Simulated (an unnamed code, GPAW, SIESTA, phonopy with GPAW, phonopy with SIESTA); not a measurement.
**Bismuth (R-3m): zone-centre modes from displaced atoms**

Aim: the zone-centre modes of Bismuth (R-3m) from the forces on displaced atoms, in more than one program.

Calculated with the unnamed code; DFT PBE, scalar-relativistic, plane waves, PAW (first level).

**What experiment says.**

“The Crystalline Structure of Thin Bismuth Layers Grown on Silicon (111) Substrates” (2022, pmc:9323643) quotes from earlier work for Bi, rhombohedral (rhombohedral powder, earlier literature): Raman mode (Eg) 69 cm⁻¹ [literature value for powder, quoted for comparison]; Raman mode (A1g) 94.5 cm⁻¹ [literature value for powder, quoted for comparison; the paper's table prints 94].

The database entry behind the starting cell lists a temperature near 78 K, so it need not match the best structure at ambient conditions.

## Step 1: The starting structure

Symmetry: R-3m, No. 166, trigonal system. Conventional cell: a = 4.535 Å, b = 4.535 Å, c = 11.814 Å, α = 90.00°, β = 90.00°, γ = 120.00°. Nearest to Bi lie 3 Bi at 3.06 Å.

## Step 2: A first look

A cheap run with smearing and empty bands tells whether the crystal has a gap, which sets the smearing width and the k meshes later on.

File input.yaml:

```yaml
crystal:
  lattice:
    - [2.2675, 1.30914174, 3.938]
    - [-2.2675, 1.30914174, 3.938]
    - [0.0, -2.61828347, 3.938]
  atoms:
    - { symbol: Bi, position: [0.234, 0.234, 0.234] }
    - { symbol: Bi, position: [0.766, 0.766, 0.766] }
kpoints:
  mp_grid: { grid: [6, 6, 6] }
hamiltonian:
  xc: pbe
scf:
  occupations: { method: gaussian, width: 0.1 }
output:
  forces: true
  stress: true
  eigenvalues: true
```

Started as:

```console
$ dft run input.yaml --threads 4 --pin off --max-ram 17408MiB --backend cpu --events-out ev --progress --plain --runs-dir out
```

Numbers of over 12 decimals in the logs are rounded to 6 here.

The log of the run:

```text
Engine: dft, aarch64-unknown-linux-gnu
Pseudopotentials: kind: paw
Pseudopotential: Bi, paw, valence charge 15, recommended cutoff 420 eV (normal), Bi.paw
Functional definition: PBE
  parameter kappa = 0.804
  parameter beta = 0.066725
  exchange = pbe_x(kappa = kappa, mu = beta*pi^2/3)
  correlation = pbe_c(beta = beta)
Crystal: 2 atoms, lattice volume = 70.139 Å³
Basis set: ecut = 420 eV, 1369 PW (Γ), exchange–correlation on 64×64×64 points (8 copies of the dense FFT grid, shifted against one another)
Bands: 19, of which v1, the nominal top of the filled ones, is band 15 counted from 1 (14 counted from 0)
Symmetry: 12 space group operations
Space group: R-3m (ITA 166), of the structure as read, at distance tolerance 4.1e-5 Å
k-points: 32 of 216
Non-local potential: Bi, projectors of the file, l = 0: 2, l = 1: 2, l = 2: 2, l = 3: 2
[...]
E_aug_tail   = -0.000870  (compensation charges beyond the density's cutoff)
  E_ewald      = -2793.531275
  E_smearing   = -0.002511  (= −TS)
  E_closure    = 0.000000  (closes the sum)
  Σ components = -24793.103700   (vs F -24793.103700, Δ=0.00e0)
--- Forces (eV/Å), atoms counted from 1 ---
  atom   1  Bi     0.00000000     0.00000000     0.11951936
  atom   2  Bi    -0.00000000    -0.00000000    -0.11951936
  max |Σ_I F_I| component: 2.78e-17 eV/Å
--- Stress (GPa, compression-positive) ---
        2.113162       0.000000      -0.000000
        0.000000       2.113162       0.000000
       -0.000000       0.000000       2.237383
  P = ⅓ Tr σ = 2.1546 GPa (21.546 kbar)
--- Band table (eV; the first three rows and the last of 32) ---
  k-point 0: bands = [... 11 lower, 2.3540, 8.2942, 8.5520, 8.5520, 12.2853, 12.7517, 12.7517, 15.4193]
  k-point 1: bands = [... 11 lower, 1.7651, 8.3718, 8.5356, 8.6027, 11.6260, 11.9889, 12.1756, 14.7998]
  k-point 2: bands = [... 11 lower, 0.4342, 8.3873, 8.5490, 8.9685, 10.3110, 10.9544, 11.2224, 15.6439]
  k-point 31: bands = [... 11 lower, -0.1379, 8.8585, 9.1634, 9.1634, 10.4519, 10.4519, 10.5181, 16.7944]
[key lines of the parts left out:]
SCF converged after 6 iterations
Free energy (F): -24793.103700 eV
Fermi energy:    9.693764 eV
```

The job ended after 1.3 s (4 threads of Arm Neoverse V1, shared host; peak memory 0.34 GiB).

Worked out from the results:

```yaml
pressure: 2.155 GPa
volume_per_atom: 35.07 Å³
gap_on_the_k_mesh: 0 eV
```

No gap opens on this mesh, so smearing is kept; the start stands at 2.2 GPa.

## Step 3: Relaxation

Harmonic phonons need atoms free of forces, and the cell at zero pressure is wanted, so the reference level first brings cell and atoms to rest.

input.yaml, the sections that differ from step 2:

```yaml
kpoints:
  mp_grid: { grid: [12, 12, 12] }
output:
  forces: true
  stress: true
  eigenvalues: true
  write_density: true
  write_potential: true
  elf: true
  volumetric_format: npy
relax:
  adjacent_minimum: "off"
  f_tol: 0.005
  max_steps: 80
  cell: { stress_tol: 0.05 }
# crystal, hamiltonian, scf: as in step 2
```

The log of the run:

```text
[...]
Crystal: 2 atoms, lattice volume = 70.139 Å³
Basis set: ecut = 420 eV, 1369 PW (Γ), exchange–correlation on 64×64×64 points (8 copies of the dense FFT grid, shifted against one another)
Bands: 19, of which v1, the nominal top of the filled ones, is band 15 counted from 1 (14 counted from 0)
Symmetry: 12 space group operations
[...]
k-points: 189 of 1728
[...]
SCF iter   1: F=—  HF=-24793.080517 eV  |F-HF|=—  |Δ(HF+E_count)|=         —  Δρ=1.37e-3  dr2=1.36e-3  ethr=1.77e-3  ⟨swp⟩=6.0  Hψ=17523  notcnv=0
[...]
SCF iter   6: F=-24793.079783 eV  HF=-24793.079783 eV  |F-HF|=3.30e-8  |Δ(HF+E_count)|=   2.23e-7  Δρ=8.26e-6  dr2=8.60e-8  ethr=3.33e-10  ⟨swp⟩=8.1  Hψ=25648  notcnv=0
SCF 1 converged in 6 iterations: F = -24793.079783 eV  dr2 = 8.60e-8
[...]
relax step   1: F+E_penalty+E_count = -24793.07978279 eV  Δ(F+E_penalty+E_count) = +0.000e0 eV  max|allowed force component| = 2.237e-1 eV/Å  Δτ_max = 0.0000 Å  P = +2.215 GPa  Ω = 70.139 Å³  (6 SCF iters, dr2 threshold 1.00e-7 eV, accepted)
[...]
relax step   2: F+E_penalty+E_count = -24793.08896799 eV  Δ(F+E_penalty+E_count) = -9.185e-3 eV  max|allowed force component| = 2.624e-1 eV/Å  Δτ_max = 0.0284 Å  P = -1.183 GPa  Ω = 74.795 Å³  energy of the carried Pulay correction = -8.352e-4 eV  (6 SCF iters, dr2 threshold 2.00e-7 eV, accepted)
[...]
relax step   4: F+E_penalty+E_count = -24793.10173413 eV  Δ(F+E_penalty+E_count) = -6.228e-4 eV  max|allowed force component| = 2.283e-2 eV/Å  Δτ_max = 0.0050 Å  P = +0.096 GPa  Ω = 73.175 Å³  energy of the carried Pulay correction = -5.508e-4 eV  (4 SCF iters, dr2 threshold 1.95e-7 eV, accepted)
[...]
relax step   6: F+E_penalty+E_count = -24793.10243660 eV  Δ(F+E_penalty+E_count) = -5.484e-5 eV  max|allowed force component| = 2.740e-3 eV/Å  Δτ_max = 0.0024 Å  P = +0.013 GPa  Ω = 73.745 Å³  energy of the carried Pulay correction = -6.516e-4 eV  (5 SCF iters, dr2 threshold 1.55e-8 eV, accepted)
[...]
relax step   7: F+E_penalty+E_count = -24793.10302660 eV  Δ(F+E_penalty+E_count) = -5.900e-4 eV  max|allowed force component| = 2.790e-3 eV/Å  Δτ_max = 0.0000 Å  P = +0.007 GPa  Ω = 73.745 Å³  stress off target by 7.48e-3 GPa  SCF on the basis re-selected at this cell (its energy is not comparable with the rows above)  (7 SCF iters)
basis re-selected at this cell: Δ(F+E_penalty+E_count) = -5.900e-4 eV, ΔP = -0.006 GPa vs the last step (what re-selecting the basis moved, of the pressure what is left beyond the Pulay correction that the steps carried, after the strain that the cell walked since its last selection, with what the two solves' SCF thresholds leave and, on support functions, any second-order correction that the steps lacked; it is no measure of the basis error at this ecutwfc). The dense FFT grid was sized anew with the basis: this SCF ran on 36×36×36 points, the steps before it on 32×32×32, so part of this shift can come from that change (see relax.cell in the input reference). [rest of the remark cut]
SCF converged after 7 iterations
Free energy (F): -24793.103027 eV
[...]
Internal energy: -24793.101810 eV  (E = F + TS)
E sigma→0 (E₀):  -24793.102418 eV
Entropy (-TS):   -0.001216 eV (-0.608 meV/atom)
Fermi energy:    9.030336 eV
[...]
--- Forces (eV/Å), atoms counted from 1 ---
  atom   1  Bi     0.00000000    -0.00000000    -0.00278972
  atom   2  Bi    -0.00000000     0.00000000     0.00278972
  max |Σ_I F_I| component: 4.34e-19 eV/Å
--- Stress (GPa, compression-positive) ---
        0.007481      -0.000000      -0.000000
       -0.000000       0.007481      -0.000000
       -0.000000      -0.000000       0.006184
  P = ⅓ Tr σ = 0.0070 GPa (0.070 kbar)
--- Band table (eV; the first three rows and the last of 189) ---
  k-point 0: bands = [... 11 lower, 1.4284, 7.5617, 7.9565, 7.9565, 11.4609, 11.9009, 11.9009, 14.6580]
  k-point 1: bands = [... 11 lower, 1.2959, 7.5988, 7.9313, 7.9467, 11.3760, 11.5762, 11.7542, 14.4076]
  k-point 2: bands = [... 11 lower, 0.9257, 7.6623, 7.9167, 7.9245, 10.8021, 11.2105, 11.3808, 14.1372]
  k-point 188: bands = [... 11 lower, -0.7363, 8.1871, 8.5196, 8.5196, 9.7977, 9.8320, 9.8320, 15.8700]
--- Relaxed structure (6 steps of the walk, 6 accepted, 1 SCFs on fresh bases) ---
  F+E_penalty+E_count = -24793.10302660 eV   max|allowed force component| = 2.790e-3 eV/Å   (the final SCF, on the basis selected at the relaxed cell)
  cell:  # Å, volume = 73.7449 Å³
    - [2.290901, 1.322652, 4.056287]
    - [-2.290901, 1.322652, 4.056287]
    - [0, -2.645305, 4.056287]
  atoms:
    - { symbol: Bi, position: [0.233668, 0.233668, 0.233668] }
    - { symbol: Bi, position: [0.766332, 0.766332, 0.766332] }
```

Run time: 32 s. Hardware: 4 threads; peak memory 0.54 GiB.

Relaxation path:

| step | energy less that of the first step (eV) | largest force component (eV/Å) | pressure (GPa) | volume (Å³) |
| --- | --- | --- | --- | --- |
| 1 | 0.0000 | 0.2237 | 2.22 | 70.14 |
| 2 | -0.0092 | 0.2624 | -1.18 | 74.79 |
| 3 | -0.0213 | 0.0558 | -0.03 | 73.21 |
| 4 | -0.0220 | 0.0228 | 0.10 | 73.18 |
| 5 | -0.0226 | 0.0052 | 0.04 | 73.59 |
| 6 | -0.0227 | 0.0027 | 0.01 | 73.74 |
| 7* | -0.0232 | 0.0028 | 0.01 | 73.74 |

Relaxation steps marked * repeat the geometry before them on a plane-wave basis chosen anew for their cell, so energy and pressure can jump there.

Forces are held to the 12 operations that the run works with; a distortion that breaks them can't arise in this run.

| conventional cell, symmetrised | before | after | change |
| --- | --- | --- | --- |
| a (Å) | 4.535 | 4.582 | +1.0 % |
| b (Å) | 4.535 | 4.582 | +1.0 % |
| c (Å) | 11.814 | 12.169 | +3.0 % |
| volume (Å³/atom) | 35.07 | 36.87 | +5.1 % |

The relaxed structure:

```xyz
2
Lattice="2.2909 1.3227 4.0563 -2.2909 1.3227 4.0563 0.0000 -2.6453 4.0563" Properties=species:S:1:pos:R:3 pbc="T T T"
Bi    0.0000    0.0000    2.8435
Bi    0.0000    0.0000    9.3254
```

Numbers from this step:

- pressure: 0.007049 GPa
- volume per atom: 36.87 Å³

## Step 4: Tight relaxation

Linear response wants forces and stress near zero, so the relaxation is tightened. Mesh or smearing change with it, which can move the cell a little.

File input.yaml:

```yaml
crystal:
  lattice:
    - [2.2909012277, 1.3226524422, 4.0562873931]
    - [-2.2909012277, 1.3226524422, 4.0562873931]
    - [0.0, -2.6453048792, 4.0562873947]
  atoms:
    - { symbol: Bi, position: [0.2336683406, 0.2336683406, 0.2336683406] }
    - { symbol: Bi, position: [0.7663316594, 0.7663316594, 0.7663316594] }
kpoints:
  mp_grid: { grid: [12, 12, 12] }
hamiltonian:
  xc: pbe
scf:
  occupations: { method: methfessel_paxton, width: 0.15 }
output:
  forces: true
  stress: true
  eigenvalues: true
relax:
  adjacent_minimum: "off"
  f_tol: 0.001
  max_steps: 60
  cell: { stress_tol: 0.01 }
```

The log of the run:

```text
[...]
Crystal: 2 atoms, lattice volume = 73.745 Å³
Basis set: ecut = 420 eV, 1465 PW (Γ), exchange–correlation on 72×72×72 points (8 copies of the dense FFT grid, shifted against one another)
Bands: 19, of which v1, the nominal top of the filled ones, is band 15 counted from 1 (14 counted from 0)
Symmetry: 12 space group operations
[...]
k-points: 189 of 1728
[...]
SCF iter   1: F=—  HF=-24793.102707 eV  |F-HF|=—  |Δ(HF+E_count)|=         —  Δρ=1.33e-3  dr2=1.24e-3  ethr=1.77e-3  ⟨swp⟩=5.8  Hψ=17135  notcnv=0
[...]
SCF iter   7: F=-24793.102203 eV  HF=-24793.102203 eV  |F-HF|=4.49e-9  |Δ(HF+E_count)|=   6.64e-8  S|Δr|=    0.00e0  Δρ=2.78e-6  dr2=9.49e-9  ethr=3.33e-10  ⟨swp⟩=5.6  Hψ=15711  notcnv=0
SCF 1 converged in 7 iterations: F = -24793.102203 eV  dr2 = 9.49e-9
[...]
relax step   1: F+E_penalty+E_count = -24793.10220264 eV  Δ(F+E_penalty+E_count) = +0.000e0 eV  max|allowed force component| = 2.894e-3 eV/Å  Δτ_max = 0.0000 Å  P = +0.004 GPa  Ω = 73.745 Å³  (7 SCF iters, dr2 threshold 1.00e-7 eV, accepted)
[...]
relax step   2: F+E_penalty+E_count = -24793.10220149 eV  Δ(F+E_penalty+E_count) = +1.144e-6 eV  max|allowed force component| = 1.158e-3 eV/Å  Δτ_max = 0.0006 Å  P = +0.005 GPa  Ω = 73.760 Å³  energy of the carried Pulay correction = -2.632e-6 eV  (4 SCF iters, dr2 threshold 5.24e-10 eV, accepted)
[...]
relax step   4: F+E_penalty+E_count = -24793.10220455 eV  Δ(F+E_penalty+E_count) = -3.721e-6 eV  max|allowed force component| = 2.385e-4 eV/Å  Δτ_max = 0.0000 Å  P = -0.000 GPa  Ω = 73.766 Å³  stress off target by 1.84e-3 GPa  SCF on the basis re-selected at this cell (its energy is not comparable with the rows above)  (6 SCF iters)
[...]
SCF converged after 6 iterations
Stability not checked: this state was not tested for a lower state beside it, because cold or Methfessel-Paxton smearing, or corrected tetrahedra, fill the levels in a way that the test cannot read (fill_not_monotonic; see scf.lower_state_search)
Free energy (F): -24793.102205 eV
[...]
Internal energy: -24793.102656 eV  (E = F + TS)
E sigma→0 (E₀):  -24793.102317 eV
Entropy (-TS):   0.000451 eV (0.225 meV/atom)
Fermi energy:    9.006615 eV
[...]
--- Forces (eV/Å), atoms counted from 1 ---
  atom   1  Bi     0.00000000    -0.00000000    -0.00023848
  atom   2  Bi    -0.00000000     0.00000000     0.00023848
  max |Σ_I F_I| component: 1.85e-17 eV/Å
--- Stress (GPa, compression-positive) ---
       -0.001267       0.000000      -0.000000
        0.000000      -0.001267       0.000000
       -0.000000       0.000000       0.001837
  P = ⅓ Tr σ = -0.0002 GPa (-0.002 kbar)
--- Band table (eV; the first three rows and the last of 189) ---
  k-point 0: bands = [... 11 lower, 1.4241, 7.5605, 7.9517, 7.9517, 11.4537, 11.8961, 11.8961, 14.6568]
  k-point 1: bands = [... 11 lower, 1.2916, 7.5976, 7.9266, 7.9418, 11.3693, 11.5717, 11.7498, 14.4039]
  k-point 2: bands = [... 11 lower, 0.9215, 7.6601, 7.9127, 7.9195, 10.7975, 11.2055, 11.3772, 14.1331]
  k-point 188: bands = [... 11 lower, -0.7373, 8.1803, 8.5136, 8.5136, 9.7945, 9.8286, 9.8286, 15.8644]
--- Relaxed structure (3 steps of the walk, 3 accepted, 1 SCFs on fresh bases) ---
[...]
cell:  # Å, volume = 73.7657 Å³
    - [2.291248, 1.322853, 4.056205]
    - [-2.291248, 1.322853, 4.056205]
    - [0, -2.645705, 4.056205]
  atoms:
    - { symbol: Bi, position: [0.233632, 0.233632, 0.233632] }
    - { symbol: Bi, position: [0.766368, 0.766368, 0.766368] }
```

Elapsed: 17 s, on 4 threads; peak memory 0.54 GiB; 68 s of CPU time.

Little changed from the start: no atom moved by 0.005 Å and no cell edge by 0.1 %.

Numbers from this step:

```
pressure        : -2.32e-4 GPa
volume per atom : 36.88 Å³
```

The pressure is down to 2.3e-4 GPa, small enough for phonons.

## Step 5: Linear response in the unnamed code

Linear response needs no supercell and no finite shift, so it serves as the reference.

File input.yaml:

```yaml
crystal:
  lattice:
    - [2.2912478337, 1.3228525552, 4.0562052033]
    - [-2.2912478337, 1.3228525552, 4.0562052033]
    - [0.0, -2.6457051054, 4.056205205]
  atoms:
    - { symbol: Bi, position: [0.2336315235, 0.2336315235, 0.2336315235] }
    - { symbol: Bi, position: [0.7663684765, 0.7663684765, 0.7663684765] }
kpoints:
  mp_grid: { grid: [12, 12, 12] }
hamiltonian:
  xc: pbe
scf:
  occupations: { method: fermi_dirac, width: 0.1 }
output:
  eigenvalues: true
phonons:
  method: dfpt
```

The log of the run:

```text
[...]
Crystal: 2 atoms, lattice volume = 73.766 Å³
Basis set: ecut = 420 eV, 1465 PW (Γ), exchange–correlation on 72×72×72 points (8 copies of the dense FFT grid, shifted against one another)
Bands: 19, of which v1, the nominal top of the filled ones, is band 15 counted from 1 (14 counted from 0)
Symmetry: 12 space group operations
k-points: 476 of 1728 (irreducible under 2 space group operations, time reversal used)
[...]
SCF iter   1: F=—  HF=-24793.107492 eV  |F-HF|=—  |Δ(HF+E_count)|=         —  Δρ=1.31e-3  dr2=1.23e-3  ethr=1.77e-3  ⟨swp⟩=6.1  Hψ=44898  notcnv=0
[...]
SCF iter  11: F=-24793.106794 eV  HF=-24793.106794 eV  |F-HF|=1.09e-11  |Δ(HF+E_count)|=  1.09e-11  Δρ=2.83e-8  dr2=1.08e-12  ethr=1.00e-12  ⟨swp⟩=6.0  Hψ=40939  notcnv=0
SCF 1 converged in 11 iterations: F = -24793.106794 eV  dr2 = 1.08e-12
[...]
DFPT response loops at Γ: preconditioner auto → Kerker (q_TF=auto, 2.348 Å⁻¹) (partly filled bands, converged f_vac=0.004); β = 1.00, the filter's whole step (`scf.mixing.beta` (0.50) is not read by the response loops under this deck's `scf.mixing.preconditioner`; to damp them name `kerker` or `kerker_dos`, under which they read `scf.mixing.beta`, and type it under 1.00, their step now; both keys bind the ground state too); Broyden in place of MSR1
SCF converged after 11 iterations
Free energy (F): -24793.106794 eV
[...]
Internal energy: -24793.096148 eV  (E = F + TS)
E sigma→0 (E₀):  -24793.101471 eV
Entropy (-TS):   -0.010646 eV (-5.323 meV/atom)
Fermi energy:    9.105056 eV
[...]
--- Band table (eV; the first three rows and the last of 476) ---
  k-point 0: bands = [... 11 lower, 1.4235, 7.5602, 7.9513, 7.9513, 11.4534, 11.8958, 11.8958, 14.6565]
  k-point 1: bands = [... 11 lower, 1.2911, 7.5973, 7.9262, 7.9414, 11.3690, 11.5713, 11.7494, 14.4035]
  k-point 2: bands = [... 11 lower, 0.9209, 7.6598, 7.9123, 7.9191, 10.7971, 11.2051, 11.3769, 14.1326]
  k-point 475: bands = [... 11 lower, -0.7376, 8.1798, 8.5131, 8.5131, 9.7942, 9.8283, 9.8283, 15.8637]
--- Phonons (Γ-DFPT): 2 representative perturbations + reference, on 476 of 1728 k-points (Σ response iterations 6) ---
  k mesh reduced under 2 symmetry operations, with k and −k counted as one. Each operation leaves every solved perturbation unchanged. A smaller set is not used because it would not reduce the number of displacements times k-points to solve
  ASR residual: 5.536e-5 → 0.000e0 eV/Å²; symmetrization residual: 4.774e-5 eV/Å²
  ASR residual per site (eV/Å²): 5.54e-5 5.54e-5
  Γ frequencies (cm⁻¹): 0.00 0.00 0.00 74.57 74.57 100.86
  non-analytic LO–TO correction: not included (Born effective charges unavailable; polar crystals: no LO–TO splitting at Γ)
```

Run time: 66 s. Hardware: 4 threads; peak memory 2.2 GiB.

Numbers from this step:

| Quantity | Value |
| --- | --- |
| sum-rule residual before enforcement | 5.54e-5 eV/Å² |
| highest optical zone-centre mode (no LO-TO term) | 100.9 cm⁻¹ |
| lowest optical zone-centre mode | 74.57 cm⁻¹ |

No LO-TO term; unit eigenvectors of the mass-weighted matrix. Modes at Γ:

| mode | frequency (cm⁻¹) |
| --- | --- |
| 1 | 0.0 |
| 2 | 0.0 |
| 3 | 0.0 |
| 4 | 74.6 |
| 5 | 74.6 |
| 6 | 100.9 |

Displacements in mode 5 (74.6 cm⁻¹), the largest set to 1:
```
Bi1  0.00 -1.00  0.00
Bi2  0.00  1.00  0.00
```

Displacements in mode 6 (100.9 cm⁻¹), the largest set to 1:
```
Bi1  0.00  0.00 -1.00
Bi2  0.00  0.00  1.00
```

The lowest optical mode at Γ lies at 75 cm⁻¹.

[end of part 1 of 2]

[Host names and launcher messages were left out of these logs when they were recorded.]

[Logs are printed without paths, hosts, clocks, repeated set-up lines and the standing remarks that a program may print on its own settings, such as how far it seeks lower states.]

[Hosts, paths, dates, database ids (printed as entryN), source tags and the programs' standing remarks are cut or masked in the printed files.]
